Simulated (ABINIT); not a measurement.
# SnS2 (Berndtite-2T): G0W0 with and without spin-orbit coupling

Wanted: the effect of spin-orbit coupling on the quasiparticle gap of SnS2 (Berndtite-2T).

Program: ABINIT 10.8.3. Level of theory: PBE and many-body steps on it, plane waves. Results are calculated unless marked as measured.

The database entry behind the starting cell differs from later determinations by our own check (c about 0.5 % short), so it need not match the best structure at ambient conditions.

## Step 1: The structure

It takes space group P-3m1 (No. 164, trigonal). Conventional cell: a = 3.639 Å, b = 3.639 Å, c = 5.868 Å, α = 90.00°, β = 90.00°, γ = 120.00°. Nearest to Sn lie 6 S at 2.56 Å. Nearest to S lie 3 Sn at 2.56 Å. Farther neighbours and most contacts between anions are not listed.

The cell and positions come from the Crystallography Open Database and are kept as given unless a step says otherwise.

## Step 2: Empty states on the mesh, 3×3×2 mesh, 155 bands

This step: ABINIT 10.8.3; DFT, PBE, plane waves, norm-conserving pseudopotentials.

The sums over transitions need many empty states on a uniform mesh; this step solves for them.

run.abi

```
acell 3*1.0 Angstrom
rprim 
  3.639000000016 -0.000000000004 0.000000000000
  -1.819500000005 3.151466444388 0.000000000000
  0.000000000000 0.000000000000 5.868000000000
ntypat 2
znucl 50 16
natom 3
typat 1 2 2
xred 
  0.000000000000 0.000000000000 0.000000000000
  0.333333333333 0.666666666667 0.250000000000
  0.666666666667 0.333333333333 0.750000000000
pp_dirpath "pseudos"
pseudos "Sn.upf, S.upf"
ecut 38
ngkpt 3 3 2
nshiftk 1
shiftk 0 0 0
kptopt 1
chksymbreak 0
irdden 1
istwfk *1
nband 155
prtvol 0
optdriver 6
gwr_task "HDIAGO"
paral_kgb 0
occopt 1
indata_prefix "in"
outdata_prefix "out"
tmpdata_prefix "tmp"
```

Started as:

```console
$ OMP_NUM_THREADS=1 mpirun -n 8 abinit run.abi > log
```

Numbers of over 12 decimals in the logs are rounded to 6 here.

Log:

```text
.Version 10.8.3 of ABINIT. v10.8.2 released Aug 2026.

 Symmetries : space group P-3 m 1 (#164); Bravais hP (primitive hexag.)
[... echo of the input left out ...]
== DATASET  1 ==================================================================
-   mpi_nproc: 8, omp_nthreads: 1 (-1 if OMP is not activated)

--- !DatasetInfo
iteration_state: {dtset: 1, }
dimensions: {natom: 3, nkpt: 6, mband: 155, nsppol: 1, nspinor: 1, nspden: 1, mpw: 5155, }
cutoff_energies: {ecut:  38.0, pawecutdg:  -1.0, }
[...]
Indirect band gap semiconductor
 Fundamental gap:     1.903 (eV)
   VBM:     4.862 (eV) at k: [ 0.0000E+00,  0.0000E+00,  0.0000E+00]
   CBM:     6.765 (eV) at k: [ 3.3333E-01,  0.0000E+00,  5.0000E-01]
 Direct gap:         1.967 (eV) at k: [ 0.0000E+00,  0.0000E+00,  0.0000E+00]

== END DATASET(S) ==============================================================
================================================================================

 -outvars: echo values of variables after computation  --------
           etotal      0.0000000000E+00
            nband         155
             nkpt           6
          spgroup         164
 [... the other variables as echoed above ...]

 Calculation completed.
```

Wall time 39 s (8 MPI ranks of AMD EPYC 9B45 (Zen 5), shared host); peak memory 10 GiB; 5.2 min of CPU time.

Numbers from this step:

```
gap                                                           : 1.903 eV
k of the valence top                                          : 0, 0, 0
k of the conduction bottom                                    : 0.3333, 0, 0.5
least direct gap                                              : 1.967 eV
k points computed                                             : 6
lowest point of the top converged band, above the valence top : 80.1113 eV
```

On this mesh the gap is 1.903 eV.

The density comes from a self-consistent run that is not shown.

## Step 3: Screening, 3×3×2 mesh, 147 bands, screening to 149.7 eV

The RPA dielectric matrix is built and inverted for each q.

This step: RPA screening on PBE, plane waves, norm-conserving pseudopotentials.

run.abi: that of step 2 with these lines changed.

```diff
@@ -21,10 +21,11 @@
 chksymbreak 0
-irdden 1
 istwfk *1
-nband 155
-prtvol 0
-optdriver 6
-gwr_task "HDIAGO"
-paral_kgb 0
 occopt 1
+irdwfk 1
+optdriver 3
+nband 147
+ecuteps 5.5
+inclvkb 0
+awtr 1
+symchi 1
 indata_prefix "in"
```

Log:

```text
.Version 10.8.3 of ABINIT. v10.8.2 released Aug 2026.

 Symmetries : space group P-3 m 1 (#164); Bravais hP (primitive hexag.)
[... echo of the input left out ...]
== DATASET  1 ==================================================================
-   mpi_nproc: 8, omp_nthreads: 1 (-1 if OMP is not activated)

--- !DatasetInfo
iteration_state: {dtset: 1, }
dimensions: {natom: 3, nkpt: 6, mband: 147, nsppol: 1, nspinor: 1, nspden: 1, mpw: 5155, }
cutoff_energies: {ecut:  38.0, pawecutdg:  -1.0, }
electrons: {nelect:   3.40000000E+01, charge:   0.00000000E+00, occopt:   1.00000000E+00, tsmear:   1.00000000E-02, }

 SCREENING: Calculation of the susceptibility and dielectric matrices

 Based on a program developped by R.W. Godby, V. Olevano, G. Onida, and L. Reining.
 Incorporated in ABINIT by V. Olevano, G.-M. Rignanese, and M. Torrent.
.Using double precision arithmetic ; gwpc =  8

[... cell and pseudopotentials left out ...]
--------------------------------------------------------------------------------

 ==== K-mesh for the wavefunctions ====
 Number of points in the irreducible wedge :     6
[... list of points left out ...]
 Together with 12 symmetry operations and time-reversal symmetry
 yields    18 points in the full Brillouin Zone.

 ==== Q-mesh for the screening function ====
 Number of points in the irreducible wedge :     6
[... list of points left out ...]
 Together with 12 symmetry operations and time-reversal symmetry
 yields    18 points in the full Brillouin Zone.

 setmesh: FFT mesh size selected  =    24x   24x   45
          total number of points  =        25920

 vcoul_init : cutoff-mode = AUXILIARY_FUNCTION
 q-points for optical limit:   1
     1)      0.000010    0.000020    0.000030

- screening: taking advantage of time-reversal symmetry
- Maximum band index for partially occupied states nbvw = 17
- Remaining bands to be divided among processors   nbcw = 130
- Number of bands treated by each node ~16

 Number of electrons calculated from density =   34.0000; Expected =   34.0000
 average of density, n =  0.074868
 r_s =    1.4719
 omega_plasma =   26.3939 [eV]

 calculating chi0 at frequencies [eV] :
  1    0.000000E+00    0.000000E+00
  2    0.000000E+00    2.639395E+01

--------------------------------------------------------------------------------
  q-point number  1        q = ( 0.000000, 0.000000, 0.000000) [r.l.u.]
--------------------------------------------------------------------------------
[... chi0 elements left out ...]
 For q-point:  0.000010 0.000020 0.000030
  dielectric constant =  12.2859
  dielectric constant without local fields =  14.4319

  Average fulfillment of the sum rule on Im[epsilon] for q-point    1 :     68.50  [%]
[... wings left out ...]
  q-point number  2        q = ( 0.333333, 0.000000, 0.000000) [r.l.u.]
--------------------------------------------------------------------------------
[... chi0 elements left out ...]
  Average fulfillment of the sum rule on Im[epsilon] for q-point    2 :     72.88  [%]

 [... 4 further q-points ...]
```

Wall time 6 s (8 MPI ranks); peak memory 1.3 GiB.

Numbers from this step:

* ε∞ with local fields, on this mesh, along the program's q direction: 12.29
* the same without local fields: 14.43
* plasma frequency: 26.39 eV
* plane waves in the screening matrix: 287

Local fields lower ε∞ by 15 %. On a Γ-centred mesh this coarse the value itself is usually too large, while a short band sum pulls it down.

## Step 4: Scalar-relativistic

The self-energy is evaluated for the states that the input lists, and the levels follow from it, in one-shot runs by the linearised quasiparticle equation.

This step: G0W0 on PBE, plane waves, norm-conserving pseudopotentials.

run.abi: that of step 3 with these lines changed.

```diff
@@ -24,8 +24,17 @@
 irdwfk 1
-optdriver 3
+optdriver 4
 nband 147
+gwcalctyp 0
+ecutsigx 38
+symsigma 1
+nkptgw 2
+kptgw 
+  0.0000000000 0.0000000000 0.0000000000
+  0.3333333333 0.0000000000 0.5000000000
+bdgw 
+  15 19
+  16 19
 ecuteps 5.5
-inclvkb 0
-awtr 1
-symchi 1
+irdscr 1
+ppmodel 1
 indata_prefix "in"
```

Log:

```text
.Version 10.8.3 of ABINIT. v10.8.2 released Aug 2026.

 Symmetries : space group P-3 m 1 (#164); Bravais hP (primitive hexag.)
[... echo of the input left out ...]
== DATASET  1 ==================================================================
-   mpi_nproc: 8, omp_nthreads: 1 (-1 if OMP is not activated)

--- !DatasetInfo
iteration_state: {dtset: 1, }
dimensions: {natom: 3, nkpt: 6, mband: 147, nsppol: 1, nspinor: 1, nspden: 1, mpw: 5155, }
cutoff_energies: {ecut:  38.0, pawecutdg:  -1.0, }
electrons: {nelect:   3.40000000E+01, charge:   0.00000000E+00, occopt:   1.00000000E+00, tsmear:   1.00000000E-02, }

 SIGMA: Calculation of the GW corrections

 Based on a program developped by R.W. Godby, V. Olevano, G. Onida, and L. Reining.
 Incorporated in ABINIT by V. Olevano, G.-M. Rignanese, and M. Torrent.
.Using double precision arithmetic ; gwpc =  8

[... cell and pseudopotentials left out ...]
--------------------------------------------------------------------------------

 ==== K-mesh for the wavefunctions ====
 Number of points in the irreducible wedge :     6
[... list of points left out ...]
 Together with 12 symmetry operations and time-reversal symmetry
 yields    18 points in the full Brillouin Zone.

 ==== Q-mesh for screening function ====
 Number of points in the irreducible wedge :     6
[... list of points left out ...]
 Together with 12 symmetry operations and time-reversal symmetry
 yields    18 points in the full Brillouin Zone.

 vcoul_init : cutoff-mode = AUXILIARY_FUNCTION
 q-points for optical limit:   1
     1)      0.000010    0.000020    0.000030
 setmesh: FFT mesh size selected  =    36x   36x   64
          total number of points  =        82944

 Number of electrons calculated from density =   34.0000; Expected =   34.0000
 average of density, n =  0.074868
 r_s =    1.4719
 omega_plasma =   26.3939 [eV]

 === KS Band Gaps ===
  >>>> For spin  1
   Minimum direct gap =   1.9668 [eV], located at k-point      :   0.0000  0.0000  0.0000
   Fundamental gap    =   1.9035 [eV], Top of valence bands at :   0.0000  0.0000  0.0000
                                       Bottom of conduction at :   0.3333  0.0000  0.5000
 SIGMA fundamental parameters:
 PLASMON POLE MODEL  1
 number of plane-waves for SigmaX                 5155
 number of plane-waves for SigmaC and W            287
 number of plane-waves for wavefunctions          5155
 number of bands                                   147
 number of independent spin polarizations            1
 number of spinorial components                      1
 number of k-points in IBZ                           6
 number of q-points in IBZ                           6
 number of symmetry operations                      12
 number of k-points in BZ                           18
 number of q-points in BZ                           18
 number of frequencies for dSigma/dE                 9
 frequency step for dSigma/dE [eV]                0.25
 number of omega for Sigma on real axis              0
 max omega for Sigma on real axis  [eV]           0.00
 zcut for avoiding poles [eV]                     0.10

 EPSILON^-1 parameters (SCR file):
 dimension of the eps^-1 matrix on file            287
 dimension of the eps^-1 matrix used               287
 number of plane-waves for wavefunctions          5155
 number of bands                                   147
 number of q-points in IBZ                           6
 number of frequencies                               2
 number of real frequencies                          1
 number of imag frequencies                          1

 matrix elements of self-energy operator (all in [eV])

 Perturbative Calculation

--- !SelfEnergy_ee
iteration_state: {dtset: 1, }
kpoint     : [   0.000,    0.000,    0.000, ]
spin       : 1
KS_gap     :    1.967
QP_gap     :    2.876
Delta_QP_KS:    0.909
data: !SigmaeeData |
     Band     E0 <VxcDFT>   SigX SigC(E0)      Z dSigC/dE  Sig(E)    E-E0       E
       15   4.476 -13.684 -16.341   2.095   0.774  -0.292 -14.119  -0.435   4.041
       16   4.476 -13.684 -16.341   2.095   0.774  -0.292 -14.119  -0.435   4.041
       17   4.862 -13.523 -16.120   1.998   0.775  -0.290 -13.987  -0.464   4.397
       18   6.828 -13.103  -8.858  -3.690   0.801  -0.249 -12.658   0.445   7.274
       19   8.516 -10.943  -6.247  -4.253   0.811  -0.233 -10.584   0.359   8.875

--- !SelfEnergy_ee
iteration_state: {dtset: 1, }
kpoint     : [   0.333,    0.000,    0.500, ]
spin       : 1
KS_gap     :    2.444
QP_gap     :    3.328
Delta_QP_KS:    0.884
data: !SigmaeeData |
     Band     E0 <VxcDFT>   SigX SigC(E0)      Z dSigC/dE  Sig(E)    E-E0       E
       16   3.792 -12.736 -15.637   2.215   0.776  -0.288 -13.268  -0.532   3.259
       17   4.321 -13.384 -16.086   2.104   0.774  -0.292 -13.847  -0.463   3.858
       18   6.765 -12.867  -8.929  -3.409   0.799  -0.252 -12.445   0.422   7.187
       19   9.841 -11.001  -6.263  -4.321   0.806  -0.240 -10.665   0.337  10.178

== END DATASET(S) ==============================================================
================================================================================

 -outvars: echo values of variables after computation  --------
           etotal      0.0000000000E+00
            nband         147
             nkpt           6
          spgroup         164
 [... the other variables as echoed above ...]

 Calculation completed.
```

Elapsed: 5.8 s, on 8 MPI ranks; peak memory 1.2 GiB; 45 s of CPU time.

Numbers from this step:

- G0W0 gap on the points computed: 2.79 eV
- starting gap on the mesh: 1.903 eV
- k of the valence top: 0, 0, 0
- k of the conduction bottom: 0.3333, 0, 0.5
- Z at the valence top: 0.775
- Z at the conduction bottom: 0.799
- least direct G0W0 gap on the computed points: 2.877 eV

The gap on the mesh goes from 1.90 eV to 2.79 eV, a correction of +0.89 eV.

## Step 5: Empty states on the mesh, 3×3×2 mesh, 322 bands

This step: DFT, PBE with spin-orbit coupling, plane waves, norm-conserving pseudopotentials.

run.abi: that of step 4 with these lines changed.

```diff
@@ -16,2 +16,3 @@
 ecut 38
+nspinor 2
 ngkpt 3 3 2
@@ -21,20 +22,10 @@
 chksymbreak 0
+iscf -2
+irdden 1
 istwfk *1
-occopt 1
-irdwfk 1
-optdriver 4
-nband 147
-gwcalctyp 0
-ecutsigx 38
-symsigma 1
-nkptgw 2
-kptgw 
-  0.0000000000 0.0000000000 0.0000000000
-  0.3333333333 0.0000000000 0.5000000000
-bdgw 
-  15 19
-  16 19
-ecuteps 5.5
-irdscr 1
-ppmodel 1
+nband 322
+nbdbuf 28
+tolwfr 1e-09
+nstep 60
+prtvol 0
 indata_prefix "in"
```

Started as:

```console
$ OMP_NUM_THREADS=1 mpirun -n 6 abinit run.abi > log
```

Log:

```text
.Version 10.8.3 of ABINIT. v10.8.2 released Aug 2026.

 Symmetries : space group P-3 m 1 (#164); Bravais hP (primitive hexag.)
[... echo of the input left out ...]
== DATASET  1 ==================================================================
-   mpi_nproc: 6, omp_nthreads: 1 (-1 if OMP is not activated)

--- !DatasetInfo
iteration_state: {dtset: 1, }
dimensions: {natom: 3, nkpt: 6, mband: 322, nsppol: 1, nspinor: 2, nspden: 1, mpw: 5155, }
cutoff_energies: {ecut:  38.0, pawecutdg:  -1.0, }
[...]
3.29730    3.29730    3.29741    3.29741    3.37422    3.37422    3.40199    3.40200
   3.40247    3.40247    3.44414    3.44446    3.50908    3.50950    3.51062    3.51271
   3.51395    3.51922
 prteigrs : prtvol=0 or 1, do not print more k-points.

== END DATASET(S) ==============================================================
================================================================================

 -outvars: echo values of variables after computation  --------
            nband         322
             nkpt           6
          spgroup         164
 [... the other variables as echoed above ...]

 Calculation completed.
```

Wall time 2.9 min (6 MPI ranks); peak memory 0.76 GiB.

This step gave:

* gap: 1.900 eV
* k of the valence top: 0, 0, 0
* k of the conduction bottom: 0.3333, 0, 0.5
* least direct gap: 1.966 eV
* k points computed: 6
* lowest point of the top converged band, above the valence top: 80.1062 eV

On this mesh the gap is 1.900 eV.

The density comes from a self-consistent run that is not shown, made with spin-orbit coupling and fully relativistic files.

## Step 6: Screening, 3×3×2 mesh, 294 bands, screening to 149.7 eV

This step: RPA screening on PBE with spin-orbit coupling, plane waves, norm-conserving pseudopotentials.

run.abi: that of step 5 with these lines changed.

```diff
@@ -22,10 +22,11 @@
 chksymbreak 0
-iscf -2
-irdden 1
 istwfk *1
-nband 322
-nbdbuf 28
-tolwfr 1e-09
-nstep 60
-prtvol 0
+occopt 1
+irdwfk 1
+optdriver 3
+nband 294
+ecuteps 5.5
+inclvkb 0
+awtr 1
+symchi 1
 indata_prefix "in"
```

Started as:

```console
$ OMP_NUM_THREADS=1 mpirun -n 8 abinit run.abi > log
```

Log:

```text
.Version 10.8.3 of ABINIT. v10.8.2 released Aug 2026.

 Symmetries : space group P-3 m 1 (#164); Bravais hP (primitive hexag.)
[... echo of the input left out ...]
== DATASET  1 ==================================================================
-   mpi_nproc: 8, omp_nthreads: 1 (-1 if OMP is not activated)

--- !DatasetInfo
iteration_state: {dtset: 1, }
dimensions: {natom: 3, nkpt: 6, mband: 294, nsppol: 1, nspinor: 2, nspden: 1, mpw: 5155, }
cutoff_energies: {ecut:  38.0, pawecutdg:  -1.0, }
electrons: {nelect:   3.40000000E+01, charge:   0.00000000E+00, occopt:   1.00000000E+00, tsmear:   1.00000000E-02, }

 SCREENING: Calculation of the susceptibility and dielectric matrices

 Based on a program developped by R.W. Godby, V. Olevano, G. Onida, and L. Reining.
 Incorporated in ABINIT by V. Olevano, G.-M. Rignanese, and M. Torrent.
.Using double precision arithmetic ; gwpc =  8

[... cell and pseudopotentials left out ...]
--------------------------------------------------------------------------------

 ==== K-mesh for the wavefunctions ====
 Number of points in the irreducible wedge :     6
[... list of points left out ...]
 Together with 12 symmetry operations and time-reversal symmetry
 yields    18 points in the full Brillouin Zone.

 ==== Q-mesh for the screening function ====
 Number of points in the irreducible wedge :     6
[... list of points left out ...]
 Together with 12 symmetry operations and time-reversal symmetry
 yields    18 points in the full Brillouin Zone.

 setmesh: FFT mesh size selected  =    24x   24x   45
          total number of points  =        25920

 vcoul_init : cutoff-mode = AUXILIARY_FUNCTION
 q-points for optical limit:   1
     1)      0.000010    0.000020    0.000030

- screening: taking advantage of time-reversal symmetry
- Maximum band index for partially occupied states nbvw = 34
- Remaining bands to be divided among processors   nbcw = 260
- Number of bands treated by each node ~32

 Number of electrons calculated from density =   34.0000; Expected =   34.0000
 average of density, n =  0.074868
 r_s =    1.4719
 omega_plasma =   26.3939 [eV]

 calculating chi0 at frequencies [eV] :
  1    0.000000E+00    0.000000E+00
  2    0.000000E+00    2.639395E+01

--------------------------------------------------------------------------------
  q-point number  1        q = ( 0.000000, 0.000000, 0.000000) [r.l.u.]
--------------------------------------------------------------------------------
[... chi0 elements left out ...]
 For q-point:  0.000010 0.000020 0.000030
  dielectric constant =  12.3018
  dielectric constant without local fields =  14.4513

  Average fulfillment of the sum rule on Im[epsilon] for q-point    1 :     68.54  [%]
[... wings left out ...]
  q-point number  2        q = ( 0.333333, 0.000000, 0.000000) [r.l.u.]
--------------------------------------------------------------------------------
[... chi0 elements left out ...]
  Average fulfillment of the sum rule on Im[epsilon] for q-point    2 :     72.92  [%]

 [... 4 further q-points ...]
```

Wall time 42 s (8 MPI ranks); peak memory 3.6 GiB; 5.6 min of CPU time.

Numbers from this step:

| Quantity | Value |
| --- | --- |
| ε∞ with local fields, on this mesh, along the program's q direction | 12.30 |
| the same without local fields | 14.45 |
| plasma frequency | 26.39 eV |
| plane waves in the screening matrix | 287 |

[end of part 1 of 2]

[Paths, hosts, dates, memory and timing lines, banners, echoed tables and standing remarks are left out of the program output.]

[Logs are printed without paths, hosts, clocks, repeated set-up lines and the standing remarks that a program may print on its own settings, such as how far it seeks lower states.]

[Runs of the session that timed out or met a known fault of the program may be left out.]

[Hosts, paths, dates, database ids (printed as entryN), source tags and the programs' standing remarks are cut or masked in the printed files.]

[G0W0 gaps are taken among the corrected bands and points alone; a level outside them can change the order at an edge.]

[Where the unnamed code stands beside ABINIT at settings called matched, ABINIT's density can come from a denser mesh and the files from another edition; pairs whose starting gaps differed by over 0.03 eV were left out, so agreement reads better than it is.]
